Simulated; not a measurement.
# Cu2O (Cuprite): what the settings do to the optical spectrum

Settings are changed, step by step, from a base run on Cu2O (Cuprite). The cell comes from an older database entry, whose edges can differ from later determinations, mostly by under a per cent.

Program: an electronic-structure code. Level of theory: DFT, PBE, plane-wave PAW, default files, scalar-relativistic, independent-particle optical response without local fields. Results are calculated unless marked as measured.

Report form: the programs' logs are mostly left out.

The database entry behind the starting cell differs from later determinations by our own check (0.1 to 0.3 % short, probably kX units), so it need not match the best structure at ambient conditions.

## 1. Set-up

The structure is cubic, space group Pn-3m (No. 224). The conventional cell has a = 4.260 Å, b = 4.260 Å, c = 4.260 Å, α = 90.00°, β = 90.00°, γ = 90.00°. Nearest to Cu lie 2 O at 1.84 Å. O has 4 Cu at 1.84 Å nearest. Farther neighbours and most contacts between anions are not listed.

## 2. Spectrum

The spectrum is a sum over vertical transitions between filled and empty bands at the fixed density, so many empty bands are needed.

input.yaml reads:

```yaml
crystal:
  lattice:
    - [4.26, 0.0, 0.0]
    - [0.0, 4.26, 0.0]
    - [0.0, 0.0, 4.26]
  atoms:
    - { symbol: Cu, position: [0.75, 0.25, 0.75] }
    - { symbol: Cu, position: [0.75, 0.75, 0.25] }
    - { symbol: Cu, position: [0.25, 0.75, 0.75] }
    - { symbol: Cu, position: [0.25, 0.25, 0.25] }
    - { symbol: O, position: [0.5, 0.5, 0.5] }
    - { symbol: O, position: [0.0, 0.0, 0.0] }
kpoints:
  mp_grid: { grid: [5, 5, 5] }
scf:
  occupations: { method: fixed }
hamiltonian:
  xc: pbe
  pseudopotentials: { kind: paw }
output:
  optics:
    e_range: [0, 20]
    de: 0.05
    sigma: 0.1
    nscf_kmesh: { grid: [6, 6, 6] }
    bands: { spectra_wanted_up_to: 20 }
```

Run with:

```
$ dft run input.yaml --threads 4 --pin off --max-ram 8192MiB --backend cpu --events-out ev --progress --plain --runs-dir out
```

The job ended after 49 s (4 threads of Arm Neoverse N1, shared host; peak memory 1.1 GiB; 3.1 min of CPU time).

This step gave:

* electronic dielectric constant ε∞, mean over x, y and z (by symmetry where fewer were run): 9.567
* absorption onset, first axis (α over 10⁴ cm⁻¹, or the direct gap if that lies higher): 1.192 eV
* main peak of Im epsilon, first axis: 3.012 eV
* photocurrent from vertical transitions in a film 500 nm thick on a perfect mirror (two passes), AM1.5G, no front reflection, all carriers collected: 41.20 mA/cm²
* least direct gap on the mesh: 0.5340 eV
* bands summed: 87
* spectra valid up to: 32.46 eV
* program's estimate of the k-sum error in Im epsilon: 0.07 %
* electrons in the f-sum: 26.48

The Im ε, any direction has structure finer than the step of the table below, so its rows give means over 0.5 eV, whole bins alone (the curve runs from 0 to 20 eV). Peaks (eV: height): 3.00: 16.0, 3.90: 14.1.

Table of Im ε, any direction by photon energy; means over each step:

| photon energy (eV) | Im ε, any direction |
| --- | --- |
| 0.5 | 5.2e-5 |
| 1.0 | 0.160 |
| 1.5 | 2.77 |
| 2.0 | 3.66 |
| 2.5 | 7.01 |
| 3.0 | 14.2 |
| 3.5 | 11.3 |
| 4.0 | 12.3 |
| 4.5 | 6.86 |
| 5.0 | 4.21 |
| 5.5 | 4.38 |
| 6.0 | 3.13 |
| 6.5 | 2.70 |
| 7.0 | 2.65 |
| 7.5 | 3.49 |
| 8.0 | 3.56 |
| 8.5 | 2.48 |
| 9.0 | 2.19 |
| 9.5 | 2.16 |
| 10.0 | 2.06 |
| 10.5 | 1.99 |
| 11.0 | 1.98 |
| 11.5 | 1.75 |
| 12.0 | 1.60 |
| 12.5 | 1.57 |
| 13.0 | 1.39 |
| 13.5 | 1.15 |
| 14.0 | 1.21 |
| 14.5 | 1.17 |
| 15.0 | 1.15 |
| 15.5 | 1.16 |
| 16.0 | 1.03 |
| 16.5 | 1.04 |
| 17.0 | 0.972 |
| 17.5 | 1.09 |
| 18.0 | 1.16 |
| 18.5 | 1.06 |
| 19.0 | 0.907 |
| 19.5 | 0.824 |

## 3. Functional r2SCAN

r2SCAN is a meta-GGA; through the kinetic-energy density it tends to open gaps somewhat over a GGA.

This step: DFT, r2SCAN, plane-wave PAW, default files, scalar-relativistic, independent-particle optical response without local fields.

input.yaml: that of step 2 with these lines changed.

```diff
@@ -17,3 +17,3 @@
 hamiltonian:
-  xc: pbe
+  xc: r2scan
   pseudopotentials: { kind: paw }
```

The job ended after 67 s (4 threads; peak memory 1.3 GiB; 4.4 min of CPU time).

This step gave:

| Property | Result |
| --- | --- |
| electronic dielectric constant ε∞, mean over x, y and z (by symmetry where fewer were run) | 8.328 |
| absorption onset, first axis (α over 10⁴ cm⁻¹, or the direct gap if that lies higher) | 1.457 eV |
| main peak of Im epsilon, first axis | 3.271 eV |
| photocurrent from vertical transitions in a film 500 nm thick on a perfect mirror (two passes), AM1.5G, no front reflection, all carriers collected | 31.49 mA/cm² |
| least direct gap on the mesh | 0.7710 eV |
| spectra valid up to | 33.55 eV |
| electrons in the f-sum | 27.20 |

The Im ε has structure finer than the step of the table below, so its rows give means over 0.5 eV, whole bins alone (the curve runs from 0 to 20 eV). Peaks (eV: height): base run 3.00: 16.0, 3.90: 14.1; functional r2SCAN 3.25: 13.7, 4.20: 13.0.

The runs together. Table of Im ε by photon energy; means over each step:

```csv
photon energy (eV),base run,functional r2SCAN
0.5,5.2e-5,0
1.0,0.160,0.00218
1.5,2.77,1.02
2.0,3.66,2.96
2.5,7.01,4.19
3.0,14.2,9.20
3.5,11.3,11.8
4.0,12.3,11.4
4.5,6.86,9.54
5.0,4.21,5.28
5.5,4.38,3.92
6.0,3.13,3.38
6.5,2.70,2.66
7.0,2.65,2.40
7.5,3.49,2.44
8.0,3.56,3.32
8.5,2.48,3.28
9.0,2.19,2.30
9.5,2.16,2.05
10.0,2.06,1.99
10.5,1.99,1.95
11.0,1.98,1.78
11.5,1.75,1.88
12.0,1.60,1.64
12.5,1.57,1.49
13.0,1.39,1.47
13.5,1.15,1.32
14.0,1.21,1.09
14.5,1.17,1.14
15.0,1.15,1.12
15.5,1.16,1.08
16.0,1.03,1.12
16.5,1.04,1.00
17.0,0.972,0.992
17.5,1.09,0.973
18.0,1.16,0.927
18.5,1.06,1.12
19.0,0.907,1.07
19.5,0.824,0.945
```

ε∞ goes from 9.57 to 8.33, the least direct gap goes from 0.534 to 0.771 eV, the onset goes from 1.19 to 1.46 eV and the main peak goes from 3.01 to 3.27 eV, at 1.4 times the base run's time.

## 4. Functional LDA

Another local or semilocal functional on the same cell shows how much of the result is the choice of functional.

This step: DFT, LDA, plane-wave PAW, default files, scalar-relativistic, independent-particle optical response without local fields.

input.yaml: that of step 3 with these lines changed.

```diff
@@ -17,3 +17,3 @@
 hamiltonian:
-  xc: r2scan
+  xc: lda
   pseudopotentials: { kind: paw }
```

Wall time 49 s (4 threads); peak memory 1.1 GiB.

This step gave:

* electronic dielectric constant ε∞, mean over x, y and z (by symmetry where fewer were run): 9.598
* absorption onset, first axis (α over 10⁴ cm⁻¹, or the direct gap if that lies higher): 1.184 eV
* main peak of Im epsilon, first axis: 3.022 eV
* photocurrent from vertical transitions in a film 500 nm thick on a perfect mirror (two passes), AM1.5G, no front reflection, all carriers collected: 41.47 mA/cm²
* least direct gap on the mesh: 0.5375 eV
* spectra valid up to: 32.41 eV
* program's estimate of the k-sum error in Im epsilon: 0.06 %
* electrons in the f-sum: 26.53

The Im ε has structure finer than the step of the table below, so its rows give means over 0.5 eV, whole bins alone (the curve runs from 0 to 20 eV). Peaks (eV: height): base run 3.00: 16.0, 3.90: 14.1; functional LDA 3.00: 16.2, 3.90: 14.0.

The runs together. Table of Im ε by photon energy; means over each step:

| photon energy (eV) | base run | functional LDA |
| --- | --- | --- |
| 0.5 | 5.2e-5 | 2.8e-5 |
| 1.0 | 0.160 | 0.178 |
| 1.5 | 2.77 | 2.80 |
| 2.0 | 3.66 | 3.63 |
| 2.5 | 7.01 | 6.92 |
| 3.0 | 14.2 | 14.4 |
| 3.5 | 11.3 | 11.3 |
| 4.0 | 12.3 | 12.2 |
| 4.5 | 6.86 | 6.93 |
| 5.0 | 4.21 | 4.18 |
| 5.5 | 4.38 | 4.42 |
| 6.0 | 3.13 | 3.22 |
| 6.5 | 2.70 | 2.76 |
| 7.0 | 2.65 | 2.69 |
| 7.5 | 3.49 | 3.52 |
| 8.0 | 3.56 | 3.59 |
| 8.5 | 2.48 | 2.50 |
| 9.0 | 2.19 | 2.19 |
| 9.5 | 2.16 | 2.17 |
| 10.0 | 2.06 | 2.06 |
| 10.5 | 1.99 | 2.06 |
| 11.0 | 1.98 | 2.00 |
| 11.5 | 1.75 | 1.78 |
| 12.0 | 1.60 | 1.65 |
| 12.5 | 1.57 | 1.60 |
| 13.0 | 1.39 | 1.41 |
| 13.5 | 1.15 | 1.19 |
| 14.0 | 1.21 | 1.23 |
| 14.5 | 1.17 | 1.18 |
| 15.0 | 1.15 | 1.16 |
| 15.5 | 1.16 | 1.14 |
| 16.0 | 1.03 | 1.03 |
| 16.5 | 1.04 | 1.03 |
| 17.0 | 0.972 | 0.986 |
| 17.5 | 1.09 | 1.11 |
| 18.0 | 1.16 | 1.15 |
| 18.5 | 1.06 | 1.07 |
| 19.0 | 0.907 | 0.898 |
| 19.5 | 0.824 | 0.815 |

ε∞ goes from 9.57 to 9.60, the least direct gap goes from 0.534 to 0.538 eV, the onset goes from 1.19 to 1.18 eV and the main peak goes from 3.01 to 3.02 eV, at about the same cost.

## 5. Functional PBEsol

The geometry of step 2 again, with the functional changed.

This step: DFT, PBEsol, plane-wave PAW, default files, scalar-relativistic, independent-particle optical response without local fields.

input.yaml: that of step 4 with these lines changed.

```diff
@@ -17,3 +17,3 @@
 hamiltonian:
-  xc: lda
+  xc: pbesol
   pseudopotentials: { kind: paw }
```

Total energies of two functionals don't compare.

Elapsed: 49 s, on 4 threads; peak memory 1.1 GiB.

Numbers from this step:

| Item | Value |
| --- | --- |
| electronic dielectric constant ε∞, mean over x, y and z (by symmetry where fewer were run) | 9.869 |
| absorption onset, first axis (α over 10⁴ cm⁻¹, or the direct gap if that lies higher) | 1.125 eV |
| main peak of Im epsilon, first axis | 2.977 eV |
| photocurrent from vertical transitions in a film 500 nm thick on a perfect mirror (two passes), AM1.5G, no front reflection, all carriers collected | 43.79 mA/cm² |
| least direct gap on the mesh | 0.4982 eV |
| spectra valid up to | 32.39 eV |
| electrons in the f-sum | 26.55 |

The Im ε has structure finer than the step of the table below, so its rows give means over 1 eV, whole bins alone (the curve runs from 0 to 20 eV). Peaks (eV: height): base run 3.0: 16.0, 3.9: 14.1; functional PBEsol 3.0: 16.3, 3.9: 14.1.

The runs together. Im ε against photon energy; means over each step:

| photon energy (eV) | base run | functional PBEsol |
| --- | --- | --- |
| 1 | 0.660 | 0.900 |
| 2 | 4.01 | 4.28 |
| 3 | 12.0 | 12.4 |
| 4 | 11.1 | 11.0 |
| 5 | 4.61 | 4.54 |
| 6 | 3.36 | 3.39 |
| 7 | 2.82 | 2.85 |
| 8 | 3.34 | 3.35 |
| 9 | 2.20 | 2.21 |
| 10 | 2.04 | 2.06 |
| 11 | 2.01 | 2.03 |
| 12 | 1.62 | 1.64 |
| 13 | 1.36 | 1.36 |
| 14 | 1.20 | 1.23 |
| 15 | 1.16 | 1.19 |
| 16 | 1.05 | 1.06 |
| 17 | 0.999 | 1.02 |
| 18 | 1.14 | 1.14 |
| 19 | 0.924 | 0.914 |

ε∞ goes from 9.57 to 9.87, the least direct gap goes from 0.534 to 0.498 eV, the onset goes from 1.19 to 1.13 eV and the main peak goes from 3.01 to 2.98 eV, at about the same cost.

## 6. Static response with local fields, r2SCAN

Perturbation theory gives the static response with local fields and the functional's kernel, and it needs no empty bands.

This step: DFT, r2SCAN, plane-wave PAW, default files, scalar-relativistic, static field response by perturbation theory with local fields.

input.yaml: that of step 5 with these lines changed.

```diff
@@ -17,10 +17,4 @@
 hamiltonian:
-  xc: pbesol
+  xc: r2scan
   pseudopotentials: { kind: paw }
-output:
-  optics:
-    e_range: [0, 20]
-    de: 0.05
-    sigma: 0.1
-    nscf_kmesh: { grid: [6, 6, 6] }
-    bands: { spectra_wanted_up_to: 20 }
+dielectric: {}
```

It took 78 s on 4 threads; peak memory 1 GiB.

Read-outs, printed or worked out from the files:

```
electronic dielectric constant ε∞, mean over x, y and z (by symmetry where fewer were run) : 8.216
```

ε∞ with local fields:

```
8.22 0.00 0.00
0.00 8.22 0.00
0.00 0.00 8.22
```

Diagonal elements. Born, by row:

| atom | Z*xx (e) | Z*yy (e) | Z*zz (e) |
| --- | --- | --- | --- |
| Cu1 | 0.83 | 0.83 | 0.83 |
| Cu2 | 0.83 | 0.83 | 0.83 |
| Cu3 | 0.83 | 0.83 | 0.83 |
| Cu4 | 0.83 | 0.83 | 0.83 |
| O5 | -1.66 | -1.66 | -1.66 |
| O6 | -1.66 | -1.66 | -1.66 |

The ε∞ with local fields is isotropic, 8.22.

## 7. Hybrid HSE06

With a share of exact exchange the empty bands move up; the electron-hole attraction is still left out at this level.

This step: DFT, HSE06, plane-wave PAW, default files, scalar-relativistic, independent-particle optical response without local fields.

input.yaml: that of step 6 with these lines changed.

```diff
@@ -13,8 +13,15 @@
 kpoints:
-  mp_grid: { grid: [5, 5, 5] }
+  mp_grid: { grid: [4, 4, 4] }
 scf:
   occupations: { method: fixed }
+  n_extra_bands: 20
 hamiltonian:
-  xc: r2scan
+  xc: hse06
   pseudopotentials: { kind: paw }
-dielectric: {}
+output:
+  optics:
+    e_range: [0, 15]
+    de: 0.05
+    sigma: 0.2
+    nscf_kmesh: { grid: [6, 6, 6] }
+    bands: scf
```

Wall time 42 min (4 threads); peak memory 1.5 GiB.

The run was cut off at the time limit after its SCF cycle had converged; no result of it is taken.

## 8. The ladder

Missteps, static runs and runs along another axis are left out of this table.

Times are for 4 threads of Arm Neoverse N1, shared host. The runs compared:

| no. | run | least direct gap on the mesh (eV) | electronic dielectric constant ε∞, mean over x, y and z (by symmetry where fewer were run) | absorption onset, first axis (α over 10⁴ cm⁻¹, or the direct gap if that lies higher) (eV) | main peak of Im epsilon, first axis (eV) | time | memory (GiB) |
| --- | --- | --- | --- | --- | --- | --- | --- |
| 1 | spectrum | 0.5340 | 9.567 | 1.192 | 3.012 | 49 s | 1.1 |
| 2 | functional r2SCAN | 0.7710 | 8.328 | 1.457 | 3.271 | 67 s | 1.3 |
| 3 | functional LDA | 0.5375 | 9.598 | 1.184 | 3.022 | 49 s | 1.1 |
| 4 | functional PBEsol | 0.4982 | 9.869 | 1.125 | 2.977 | 49 s | 1.1 |

## 9. Outcome

* electronic dielectric constant ε∞, mean over x, y and z (by symmetry where fewer were run) (independent particles): 9.57
* absorption onset, first axis (α over 10⁴ cm⁻¹, or the direct gap if that lies higher): 1.19 eV
* main peak of Im epsilon, first axis: 3.01 eV
* photocurrent from vertical transitions in a film 500 nm thick on a perfect mirror (two passes), AM1.5G, no front reflection, all carriers collected: 41.2 mA/cm²
* electronic dielectric constant ε∞, mean over x, y and z (by symmetry where fewer were run) (static response with local fields, r2SCAN): 8.22

What this shows: ε∞ moves most in “functional r2SCAN” (-13 %) and “functional PBEsol” (+3 %). It changes by under 1 % in “functional LDA”. The absorption coefficient passes 10⁴ cm⁻¹ only at 1.19 eV, 0.66 eV above the least direct gap: the lowest transitions are weak or forbidden for this polarisation, or few states take part. Across the runs of step 8 the least direct gap on the mesh runs from 0.498 eV (functional PBEsol) to 0.771 eV (functional r2SCAN). In the base spectrum excitons and phonon-assisted transitions are missing, and so are local fields; PBE gaps are as a rule too small, which pulls the onset down and ε∞ up. In the base run ε includes the program's bounded estimate of what the bands above those summed add. Besides steps told in other documents, this task had 1 step that ran out of time; those not told in a step above aren't shown.

[Logs are printed without paths, hosts, clocks, repeated set-up lines and the standing remarks that a program may print on its own settings, such as how far it seeks lower states.]

[Hosts, paths, dates, database ids (printed as entryN), source tags and the programs' standing remarks are cut or masked in the printed files.]
